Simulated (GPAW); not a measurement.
# CuI (P4/nmm): the I K absorption edge, part 2 of 3

Aim: the near-edge shape at the I K edge of CuI (P4/nmm), and what the core hole does to it.

GPAW 26.7.0; X-ray absorption from dipole matrix elements to empty bands, plane-wave PAW LDA.

So far. Step 2 (The field without a hole): The mesh shows a gap of 1.41 eV, so the hole is first treated in a charged cell, without the excited electron. Step 3 (Spectrum without a core hole, I atom 1): Main maxima below 26 eV (height): 7.6 eV (1.11). A K edge sees empty p states on the absorber.

**5. Spectrum with FCH, I atom 1**

The holes are 5.8 Å apart. In GPAW the data set carries the hole's charge, so charge=0 means a charged cell and charge=-1 a neutral one. The excited electron is left out and a uniform background balances the charge. After the field has converged, empty bands are computed with the density fixed and the dipole matrix elements are summed.

The input, xas.py:

```python
import numpy as np
from ase import Atoms
from ase.parallel import parprint, paropen
from gpaw import GPAW, PW, FermiDirac, Mixer, MixerDif, setup_paths
from gpaw.test import gen
setup_paths.insert(0, '.')
gen('I', name='fch1s', xcname='LDA', corehole=(1, 0, 1), write_xml=True)
from gpaw.mpi import world
world.barrier()

atoms = Atoms('I4Cu4',
    cell=[[-4.09019619, 4.09019619, 0],
     [-4.09019619, -4.09019619, 0],
     [4.09019619, 0, 6.55145804]],
    scaled_positions=[[0.62151718, 0.12151718, 0.74303436],
     [0.12151718, 0.62151718, 0.74303436],
     [0.87848282, 0.87848282, 0.25696564],
     [0.37848282, 0.37848282, 0.25696564],
     [0, 0, 0],
     [0.5, 0.5, 0],
     [0, 0.5, 0],
     [0.5, 0, 0]],
    pbc=True)
atoms.calc = calc = GPAW(legacy_gpaw=True, mode=PW(430, force_complex_dtype=True), xc='LDA', setups={0: 'fch1s'},
    kpts={'size': (4, 4, 4), 'gamma': True}, occupations=FermiDirac(0.02),
    charge=0, mixer=Mixer(0.1, 5, 50), maxiter=150,
    convergence={'density': 0.0001, 'eigenstates': 1e-6}, txt='scf.txt')
energy = atoms.get_potential_energy() + calc.get_reference_energy()
ef = calc.get_fermi_level()
out = dict(energy=energy, fermi=ef, forces=atoms.get_forces().tolist())
parprint(f'all-electron energy {energy:.4f} eV, Fermi level {ef:.4f} eV')
ev = np.array([[calc.get_eigenvalues(k, s) for k in range(len(calc.get_ibz_k_points()))] for s in range(calc.get_number_of_spins())])
out['homo'], out['lumo'], out['counts'] = ev[ev < ef].max(), ev[ev > ef].min(), sorted(set((ev < ef).sum((0, 2)).tolist()))
out['filled'] = (ev[:, 0] < ef).sum(1).tolist()

from ase.units import Ha
from gpaw.xas import dipole_matrix_elements
nb = int(calc.get_number_of_electrons() / 2) + 133
top, nb = nb, nb + 8 + nb // 12
nscf = calc.fixed_density(kpts={'size': (4, 4, 4), 'gamma': True}, nbands=nb,
    convergence={'bands': top, 'eigenstates': 5e-3}, maxiter=60, txt='nscf.txt')
cell = atoms.cell.array
ops = [cell.T @ U.T @ np.linalg.inv(cell.T) for U in nscf.wfs.kd.symmetry.op_scc]
filled = [36]  # bands filled in the ground state, by spin
E = np.arange(-6, 34, 0.1)
fwhm = np.interp(E, [4, 25], [10.6, 10.6])
Y, X, zero, highest = 0, 0, 1e9, 1e9
for spin in range(nscf.get_number_of_spins()):
    wfs = nscf.wfs
    mine = wfs.bd.get_slice()  # this rank's bands
    A = dipole_matrix_elements(wfs.setups[0])
    eps = np.zeros((wfs.kd.nibzkpts, nb))
    d = np.zeros((3, A.shape[1], wfs.kd.nibzkpts, nb), complex)
    for kpt in wfs.kpt_u:
        if kpt.s == spin and 0 in kpt.P_ani:
            eps[kpt.k, mine] = kpt.eps_n * Ha
            d[:, :, kpt.k, mine] = (kpt.weight * wfs.nspins / 2) ** 0.5 * np.inner(A, kpt.P_ani[0])
    world.sum(eps)
    world.sum(d)
    T = np.einsum('amkn,bmkn->abkn', d, d.conj()).real
    T = sum(np.einsum('ai,ijkn,bj->abkn', R, T, R) for R in ops) / len(ops)
    empty = np.ones_like(eps, bool) & (np.arange(nb) >= filled[spin])
    zero, highest = min(zero, eps[empty].min()), min(highest, eps[:, top - 1].min())
    lines = [(eps, T, empty)] if spin == 0 else lines + [(eps, T, empty)]
for eps, T, empty in lines:
    f = np.einsum('aakn->akn', T).reshape(3, -1)
    x = eps.ravel() - zero
    w = np.interp(x, E, fwhm) / 2.35482
    g = np.exp(-0.5 * ((E[:, None] - x) / w) ** 2) / (w * (2 * np.pi) ** 0.5)
    Y = Y + (f * empty.ravel()) @ g.T
    X = X + (f * ~empty.ravel()) @ g.T
out.update(E=E.round(2).tolist(), xas=Y.tolist(), xes=X.tolist(), zero=zero, valid=highest - zero, nk=len(eps), nb=nb)
for i in range(0, len(E), 10):
    parprint(f'{E[i]:7.2f}', *(f'{v:10.3e}' for v in Y[:, i]))
import json
with paropen('out.json', 'w') as f:
    json.dump(out, f)
```

On the command line:

```
$ OMP_NUM_THREADS=1 mpirun -n 4 gpaw python xas.py
```

Numbers of over 12 decimals in the logs are rounded to 6 here.

Output:

```text
Input parameters:
  convergence: {density: 0.0001,
                eigenstates: 1e-06}
  kpts: {gamma: True,
         size: (4, 4, 4)}
  maxiter: 150
  mixer: {backend: pulay,
          beta: 0.1,
          method: separate,
          nmaxold: 5,
          weight: 50}
  mode: {ecut: 430.0,
         force_complex_dtype: True,
         name: pw}
  occupations: {fixmagmom: False,
                name: fermi-dirac,
                width: 0.02}
  setups: {0: fch1s}

Initialize ...

[... PAW data sets ...]

Reference energy: -920095.087165  # eV

Spin-paired calculation

[... convergence settings ...]
Symmetries present (total): 2
  [... symmetry matrices ...]

64 k-points: 4 x 4 x 4 Monkhorst-Pack grid + [1/8,1/8,1/8]
24 k-points in the irreducible part of the Brillouin zone
       k-points in crystal coordinates                weights
   0:     0.00000000    0.00000000    0.00000000          1/64
   1:     0.00000000    0.00000000    0.25000000          2/64
   2:     0.00000000    0.00000000    0.50000000          1/64
   3:     0.25000000   -0.25000000   -0.25000000          2/64
   4:     0.25000000   -0.25000000    0.00000000          2/64
   5:     0.25000000   -0.25000000    0.25000000          2/64
   6:     0.25000000   -0.25000000    0.50000000          2/64
   7:     0.25000000    0.00000000   -0.25000000          4/64
   8:     0.25000000    0.00000000    0.00000000          4/64
   9:     0.25000000    0.00000000    0.25000000          4/64
          ...
  23:     0.50000000    0.50000000    0.50000000          1/64

Wave functions: Plane wave expansion
  Cutoff energy: 430.000 eV
  Number of coefficients (min, max): 4407, 4456
  Pulay-stress correction: 0.000000 eV/Ang^3 (de/decut=0.000000)
  Using FFTW library
  Wavefunction extrapolation:
    Improved wavefunction reuse through dual PAW basis

Occupation numbers: Fermi-Dirac:
  width: 0.0200  # eV

Eigensolver
   Davidson(niter=2)

Densities:
  Coarse grid: 40*40*40 grid
  Fine grid: 80*80*80 grid
  Total Charge: 1.000000

Density mixing:
  Method: separate
  Backend: pulay
  Linear mixing parameter: 0.1
  old densities: 5
  Width of damping distribution: 1.1
  Damping of long wavelength oscillations: 50

[... Hamiltonian set-up ...]
Number of atoms: 8
Number of atomic orbitals: 52
Number of bands in calculation: 48
Number of valence electrons: 72
Bands to converge: occupied

... initialized

Initializing position-dependent things.

Density initialized from atomic densities
Creating initial wave functions:
  48 bands from LCAO basis set

                         I

                      I

        I          I
                    Cu
             Cu         Cu
                 Cu

Atomic positions and initial magnetic moments

Positions:
   0 I     -0.000000    2.045098    4.867958    ( 0.0000,  0.0000,  0.0000)
   1 I     -0.000000   -2.045098    4.867958    ( 0.0000,  0.0000,  0.0000)
   2 I     -6.135294   -0.000000    1.683500    ( 0.0000,  0.0000,  0.0000)
   3 I     -2.045098   -0.000000    1.683500    ( 0.0000,  0.0000,  0.0000)
   4 Cu     0.000000    0.000000    0.000000    ( 0.0000,  0.0000,  0.0000)
   5 Cu    -4.090196    0.000000    0.000000    ( 0.0000,  0.0000,  0.0000)
   6 Cu    -2.045098   -2.045098    0.000000    ( 0.0000,  0.0000,  0.0000)
   7 Cu    -2.045098    2.045098    0.000000    ( 0.0000,  0.0000,  0.0000)

Unit cell:
           periodic     x           y           z      points  spacing
  1. axis:    yes   -4.090196    4.090196    0.000000    40     0.1323
  2. axis:    yes   -4.090196   -4.090196    0.000000    40     0.1323
  3. axis:    yes    4.090196    0.000000    6.551458    40     0.1638

  Lengths:   5.784411   5.784411   7.723426
  Angles:  111.991673 111.991673  90.000000

Effective grid spacing dv^(1/3) = 0.1507

iter:   1   -42.377868
iter:   2   -41.214112   -1.45  -1.24
iter:   3   -40.343359   -0.81  -1.32
iter:   4   -40.147805   -2.04  -1.66
iter:   5   -40.179964   -1.78  -1.66
iter:   6   -40.413472   -1.05  -1.85
iter:   7   -40.019872   -1.87  -1.88
iter:   8   -40.015674   -2.64  -2.61
iter:   9   -40.016261c  -3.77  -2.87
iter:  10   -40.014887c  -4.10  -2.98
iter:  11   -40.014979c  -4.59  -3.35
iter:  12   -40.014888c  -5.03  -3.38
iter:  13   -40.015032c  -4.76  -3.60
iter:  14   -40.014891c  -5.32  -3.52
iter:  15   -40.014883c  -5.91  -4.10c
iter:  16   -40.014883c  -7.23c -4.35c

Converged after 16 iterations.

Dipole moment: (0.539742, 0.609787, 0.411477) |e|*Ang

Energy contributions relative to reference atoms: (reference = -920095.087165)

Kinetic:        -32.560462
Potential:      +12.224262
External:        +0.000000
XC:             -19.941311
Entropy (-ST):   -0.000000
Local:           +0.262628
SIC:             +0.000000
--------------------------
Free energy:    -40.014883
Extrapolated:   -40.014883

Showing only first 2 kpts
 Kpt  Band  Eigenvalues  Occupancy
  0    34      3.95358    2.00000
  0    35      3.95358    2.00000
  0    36      5.28682    0.00000
  0    37      7.04995    0.00000

  1    34      3.84285    2.00000
  1    35      3.84285    2.00000
  1    36      5.96019    0.00000
[...]
Fermi level: 4.85342

Gap: 1.333 eV
Transition (v -> c):
  (s=0, k=0, n=35, [0.00, 0.00, 0.00]) -> (s=0, k=0, n=36, [0.00, 0.00, 0.00])
No difference between direct/indirect transitions

Forces in eV/Ang:
  0 I     0.00000    0.00000   -0.86361
  1 I     0.00000    0.00000    0.29313
  2 I    -0.00000   -0.00000   -0.71937
  3 I     0.00000   -0.00000   -0.71937
  4 Cu    0.00000    0.48035    0.50551
  5 Cu    0.00000   -0.48035    0.50551
  6 Cu   -0.48035   -0.00000    0.50551
  7 Cu    0.48035   -0.00000    0.50551
Scalar-relativistic atomic LDA calculation for I (Iodine, Z=53)
Core hole in 1s state (1s occupation: 1.0)
750 radial gridpoints.
|------------------------------------------------|
|------------------------------------------------|
[... the atom generator's iteration count ...]

Energy contributions:
-------------------------
Kinetic:    +6122.337020
XC:          -158.436871
Potential: -11848.945590
-------------------------
Total:      -5885.045442

state      eigenvalue         ekin         rmax
-----------------------------------------------
1s^1.0 : -1235.479248  1558.881546        0.018
2s^2.0 :  -194.227676   332.768299        0.098
2p^6.0 :  -176.385834   315.932535        0.078
3s^2.0 :   -40.048578    97.717994        0.281
3p^6.0 :   -33.997316    91.257609        0.273
3d^10.0:   -24.456570    83.951423        0.226
4s^2.0 :    -7.509159    28.387027        0.665
4p^6.0 :    -5.547526    24.767986        0.694
4d^10.0:    -2.566635    18.548124        0.747
5s^2.0 :    -1.064829     5.303220        1.617
5p^5.0 :    -0.632163     3.671630        1.866
-----------------------------------------------
(units: Bohr and Hartree)

Generating PAW setup
Kinetic energy of the core from tauc = 6268.575214259676
Cutoffs:
rc(s)=2.200
rc(p)=2.200
rc(d)=2.200
rc(vbar)=1.980
rc(comp)=2.200
rc(nct)=2.200

Kinetic energy of the core states: 6093.372428
Charge: 1.0
Core electrons: 45.0
Valence electrons: 7.0
Pseudo-core charge: 1.386204
Shape function alpha=2.066
Pseudo-electron charge 9.516653
state    eigenvalue         norm
--------------------------------
5s(2) :    -1.064829     1.384043
*s    :    -0.064829
5p(5) :    -0.632163     1.072473
*p    :     0.367837
*d    :     0.000000
--------------------------------

Diagonalizing with gridspacing h=0.050

state   all-electron     PAW
-------------------------------
5s:      -1.064829    -1.065317
5p:      -0.632163    -0.632599
*d:                   -0.158254
*f:                   -0.020468
-------------------------------
<dir> UserWarning: Initial realspace grid (28,28,40) inconsistent with symmetries.
  warnings.warn(
<dir> UserWarning: Using symmetrized grid: (40,40,40).

  warnings.warn('Using symmetrized grid: ({},{},{}).\n'.format(*N_c))
<dir> UserWarning: Initial realspace grid (28,28,40) inconsistent with symmetries.
  warnings.warn(
<dir> UserWarning: Using symmetrized grid: (40,40,40).

  warnings.warn('Using symmetrized grid: ({},{},{}).\n'.format(*N_c))
<dir> UserWarning: Initial realspace grid (28,28,40) inconsistent with symmetries.
  warnings.warn(
<dir> UserWarning: Using symmetrized grid: (40,40,40).

  warnings.warn('Using symmetrized grid: ({},{},{}).\n'.format(*N_c))
<dir> UserWarning: Initial realspace grid (28,28,40) inconsistent with symmetries.
  warnings.warn(
<dir> UserWarning: Using symmetrized grid: (40,40,40).

  warnings.warn('Using symmetrized grid: ({},{},{}).\n'.format(*N_c))
all-electron energy -920135.1020 eV, Fermi level 4.8534 eV
[...]
31.00  1.117e-08  1.117e-08  1.095e-08
  32.00  1.103e-08  1.103e-08  1.086e-08
  33.00  1.079e-08  1.078e-08  1.068e-08
```

Elapsed: 2 min, on 4 MPI ranks of AMD EPYC 7R43, shared host; peak memory 0.47 GiB.

The I K spectrum, I atom 1, full core hole (charged cell) (energy from the lowest empty level; intensity scaled to a mean of 1 over the first 20 eV; polarised curves are means over the symmetry-equivalent atoms):

| E (eV) | isotropic | ε ⊥ c | ε ∥ c |
| --- | --- | --- | --- |
| -2.0 | 0.39 | 0.36 | 0.46 |
| -1.5 | 0.44 | 0.40 | 0.51 |
| -1.0 | 0.49 | 0.45 | 0.56 |
| -0.5 | 0.54 | 0.51 | 0.62 |
| 0.0 | 0.60 | 0.56 | 0.67 |
| 0.5 | 0.65 | 0.61 | 0.72 |
| 1.0 | 0.70 | 0.67 | 0.78 |
| 1.5 | 0.75 | 0.72 | 0.82 |
| 2.0 | 0.80 | 0.77 | 0.87 |
| 2.5 | 0.85 | 0.81 | 0.91 |
| 3.0 | 0.89 | 0.86 | 0.94 |
| 3.5 | 0.92 | 0.90 | 0.98 |
| 4.0 | 0.96 | 0.94 | 1.00 |
| 4.5 | 0.99 | 0.97 | 1.03 |
| 5.0 | 1.01 | 0.99 | 1.04 |
| 5.5 | 1.03 | 1.02 | 1.06 |
| 6.0 | 1.05 | 1.04 | 1.07 |
| 6.5 | 1.06 | 1.05 | 1.08 |
| 7.0 | 1.07 | 1.06 | 1.08 |
| 7.5 | 1.07 | 1.07 | 1.08 |
| 8.0 | 1.07 | 1.07 | 1.08 |
| 8.5 | 1.07 | 1.07 | 1.08 |
| 9.0 | 1.07 | 1.07 | 1.08 |
| 9.5 | 1.07 | 1.07 | 1.08 |
| 10.0 | 1.07 | 1.06 | 1.07 |
| 10.5 | 1.06 | 1.06 | 1.07 |
| 11.0 | 1.06 | 1.05 | 1.07 |
| 11.5 | 1.05 | 1.05 | 1.06 |
| 12.0 | 1.05 | 1.05 | 1.06 |
| 12.5 | 1.05 | 1.04 | 1.06 |
| 13.0 | 1.04 | 1.04 | 1.05 |
| 13.5 | 1.04 | 1.04 | 1.05 |
| 14.0 | 1.04 | 1.04 | 1.05 |
| 14.5 | 1.04 | 1.04 | 1.05 |
| 15.0 | 1.04 | 1.04 | 1.05 |
| 15.5 | 1.04 | 1.04 | 1.05 |
| 16.0 | 1.04 | 1.04 | 1.05 |
| 16.5 | 1.05 | 1.04 | 1.06 |
| 17.0 | 1.05 | 1.04 | 1.06 |
| 17.5 | 1.05 | 1.05 | 1.06 |
| 18.0 | 1.05 | 1.05 | 1.06 |
| 18.5 | 1.06 | 1.05 | 1.06 |
| 19.0 | 1.06 | 1.06 | 1.06 |
| 19.5 | 1.06 | 1.06 | 1.06 |
| 20.0 | 1.07 | 1.07 | 1.06 |
| 20.5 | 1.07 | 1.07 | 1.07 |
| 21.0 | 1.07 | 1.07 | 1.07 |
| 21.5 | 1.07 | 1.08 | 1.07 |
| 22.0 | 1.07 | 1.08 | 1.06 |
| 22.5 | 1.08 | 1.08 | 1.06 |
| 23.0 | 1.08 | 1.08 | 1.06 |
| 23.5 | 1.08 | 1.08 | 1.06 |
| 24.0 | 1.08 | 1.09 | 1.06 |
| 24.5 | 1.08 | 1.09 | 1.06 |
| 25.0 | 1.08 | 1.09 | 1.06 |
| 25.5 | 1.08 | 1.09 | 1.05 |
| 26.0 | 1.08 | 1.09 | 1.05 |
| 26.5 | 1.07 | 1.09 | 1.05 |
| 27.0 | 1.07 | 1.09 | 1.05 |
| 27.5 | 1.07 | 1.08 | 1.05 |
| 28.0 | 1.07 | 1.08 | 1.05 |
| 28.5 | 1.07 | 1.08 | 1.05 |
| 29.0 | 1.07 | 1.08 | 1.05 |
| 29.5 | 1.07 | 1.08 | 1.05 |
| 30.0 | 1.07 | 1.08 | 1.05 |
| 30.5 | 1.07 | 1.08 | 1.05 |
| 31.0 | 1.06 | 1.07 | 1.05 |
| 31.5 | 1.06 | 1.07 | 1.05 |
| 32.0 | 1.05 | 1.06 | 1.04 |

Main maxima below 27 eV (height): 8.2 eV (1.07) and 24.0 eV (1.08). 

**6. Excitation energy, I atom 1**

With the excited electron kept in the cell the system stays neutral, and the energy difference is an excitation energy by itself. In a small cell that electron takes up a good share of the lowest empty band, or all of one, which shifts the value from the true onset.

Changed against the first core-hole run: core hole to XCH, with the smearing that suits a partly filled band.

The input, scf.py:

```python
import numpy as np
from ase import Atoms
from ase.parallel import parprint, paropen
from gpaw import GPAW, PW, FermiDirac, Mixer, MixerDif, setup_paths
from gpaw.test import gen
setup_paths.insert(0, '.')
gen('I', name='fch1s', xcname='LDA', corehole=(1, 0, 1), write_xml=True)
from gpaw.mpi import world
world.barrier()

atoms = Atoms('I4Cu4',
    cell=[[-4.09019619, 4.09019619, 0],
     [-4.09019619, -4.09019619, 0],
     [4.09019619, 0, 6.55145804]],
    scaled_positions=[[0.62151718, 0.12151718, 0.74303436],
     [0.12151718, 0.62151718, 0.74303436],
     [0.87848282, 0.87848282, 0.25696564],
     [0.37848282, 0.37848282, 0.25696564],
     [0, 0, 0],
     [0.5, 0.5, 0],
     [0, 0.5, 0],
     [0.5, 0, 0]],
    pbc=True)
atoms.calc = calc = GPAW(legacy_gpaw=True, mode=PW(430, force_complex_dtype=True), xc='LDA', setups={0: 'fch1s'},
    kpts={'size': (4, 4, 4), 'gamma': True}, occupations=FermiDirac(0.04),
    charge=-1, mixer=Mixer(0.1, 5, 50), maxiter=150,
    convergence={'density': 0.0001, 'eigenstates': 1e-6}, txt='scf.txt')
energy = atoms.get_potential_energy() + calc.get_reference_energy()
ef = calc.get_fermi_level()
out = dict(energy=energy, fermi=ef, forces=atoms.get_forces().tolist())
parprint(f'all-electron energy {energy:.4f} eV, Fermi level {ef:.4f} eV')
ev = np.array([[calc.get_eigenvalues(k, s) for k in range(len(calc.get_ibz_k_points()))] for s in range(calc.get_number_of_spins())])
out['homo'], out['lumo'], out['counts'] = ev[ev < ef].max(), ev[ev > ef].min(), sorted(set((ev < ef).sum((0, 2)).tolist()))
out['filled'] = (ev[:, 0] < ef).sum(1).tolist()
import json
with paropen('out.json', 'w') as f:
    json.dump(out, f)
```

On the command line:

```
$ OMP_NUM_THREADS=1 mpirun -n 4 gpaw python scf.py
```

Output:

```text
Input parameters:
  charge: -1
  convergence: {density: 0.0001,
                eigenstates: 1e-06}
  kpts: {gamma: True,
         size: (4, 4, 4)}
  maxiter: 150
  mixer: {backend: pulay,
          beta: 0.1,
          method: separate,
          nmaxold: 5,
          weight: 50}
  mode: {ecut: 430.0,
         force_complex_dtype: True,
         name: pw}
  occupations: {fixmagmom: False,
[...]
<dir> UserWarning: Initial realspace grid (28,28,40) inconsistent with symmetries.
  warnings.warn(
<dir> UserWarning: Initial realspace grid (28,28,40) inconsistent with symmetries.
  warnings.warn(
<dir> UserWarning: Using symmetrized grid: (40,40,40).

  warnings.warn('Using symmetrized grid: ({},{},{}).\n'.format(*N_c))
<dir> UserWarning: Using symmetrized grid: (40,40,40).

  warnings.warn('Using symmetrized grid: ({},{},{}).\n'.format(*N_c))
all-electron energy -920128.8889 eV, Fermi level 6.4107 eV
[key lines of the parts left out:]
Converged after 16 iterations.
Dipole moment: (0.469505, 0.505368, 0.280070) |e|*Ang
Free energy:    -33.810982
Fermi level: 6.41066
```

The job ended after 42 s (4 MPI ranks; peak memory 0.29 GiB).

**7. Reference energy of the cell**

The cell and mesh change for the next run, so it gets a reference energy of its own.

The input, scf.py:

```python
import numpy as np
from ase import Atoms
from ase.parallel import parprint, paropen
from gpaw import GPAW, PW, FermiDirac, Mixer, MixerDif, setup_paths
from gpaw.test import gen
setup_paths.insert(0, '.')
gen('I', name='nch1s', xcname='LDA', corehole=(1, 0, 0), write_xml=True)
from gpaw.mpi import world
world.barrier()

atoms = Atoms('I2Cu2',
    cell=[[4.09019619, 0, 0],
     [0, 4.09019619, 0],
     [0, 0, 6.55145804]],
    scaled_positions=[[0, 0.5, 0.74303436],
     [0.5, 0, 0.25696564],
     [0, 0, 0],
     [0.5, 0.5, 0]],
    pbc=True)
atoms.calc = calc = GPAW(legacy_gpaw=True, mode=PW(430, force_complex_dtype=True), xc='LDA', setups={0: 'nch1s'},
    kpts={'size': (5, 5, 3), 'gamma': True}, occupations=FermiDirac(0.02),
    charge=0, mixer=Mixer(0.1, 5, 50), maxiter=150,
    convergence={'density': 0.0001, 'eigenstates': 1e-6}, txt='scf.txt')
energy = atoms.get_potential_energy() + calc.get_reference_energy()
ef = calc.get_fermi_level()
out = dict(energy=energy, fermi=ef, forces=atoms.get_forces().tolist())
parprint(f'all-electron energy {energy:.4f} eV, Fermi level {ef:.4f} eV')
ev = np.array([[calc.get_eigenvalues(k, s) for k in range(len(calc.get_ibz_k_points()))] for s in range(calc.get_number_of_spins())])
out['homo'], out['lumo'], out['counts'] = ev[ev < ef].max(), ev[ev > ef].min(), sorted(set((ev < ef).sum((0, 2)).tolist()))
out['filled'] = (ev[:, 0] < ef).sum(1).tolist()
import json
with paropen('out.json', 'w') as f:
    json.dump(out, f)
```

Output:

```text
Input parameters:
  convergence: {density: 0.0001,
                eigenstates: 1e-06}
  kpts: {gamma: True,
         size: (5, 5, 3)}
  maxiter: 150
  mixer: {backend: pulay,
          beta: 0.1,
          method: separate,
          nmaxold: 5,
          weight: 50}
  mode: {ecut: 430.0,
         force_complex_dtype: True,
         name: pw}
  occupations: {fixmagmom: False,
                name: fermi-dirac,
[...]
5s(2) :    -0.647743     1.314114
*s    :     0.352257
5p(5) :    -0.266097     1.052629
*p    :     0.733903
*d    :     0.000000
--------------------------------

Diagonalizing with gridspacing h=0.050

state   all-electron     PAW
-------------------------------
5s:      -0.647743    -0.648146
5p:      -0.266097    -0.266411
*d:                    0.036048
*f:                    0.073074
-------------------------------
all-electron energy -476682.6498 eV, Fermi level 5.0855 eV
[key lines of the parts left out:]
Converged after 13 iterations.
Dipole moment: (-0.000000, -0.000000, 0.000000) |e|*Ang
Free energy:    -13.485291
Fermi level: 5.08549
```

The job ended after 8.5 s (4 MPI ranks; peak memory 0.18 GiB; 33 s of CPU time).

[end of part 2 of 3]

[Banner, clock and machine lines of the logs are left out without a mark of their own.]

[Logs are printed without paths, hosts, clocks, repeated set-up lines and the standing remarks that a program may print on its own settings, such as how far it seeks lower states.]

[Hosts, paths, dates, database ids (printed as entryN), source tags and the programs' standing remarks are cut or masked in the printed files.]

[Lists of maxima count a maximum above −3 eV only where it reaches 4 % of the highest in the window and stands out from its surroundings by 2 % of it (1.5 % where it reaches 55 %); shoulders and weaker maxima are passed over, and of the rest the first, up to two pre-edge ones and the few strongest are named.]
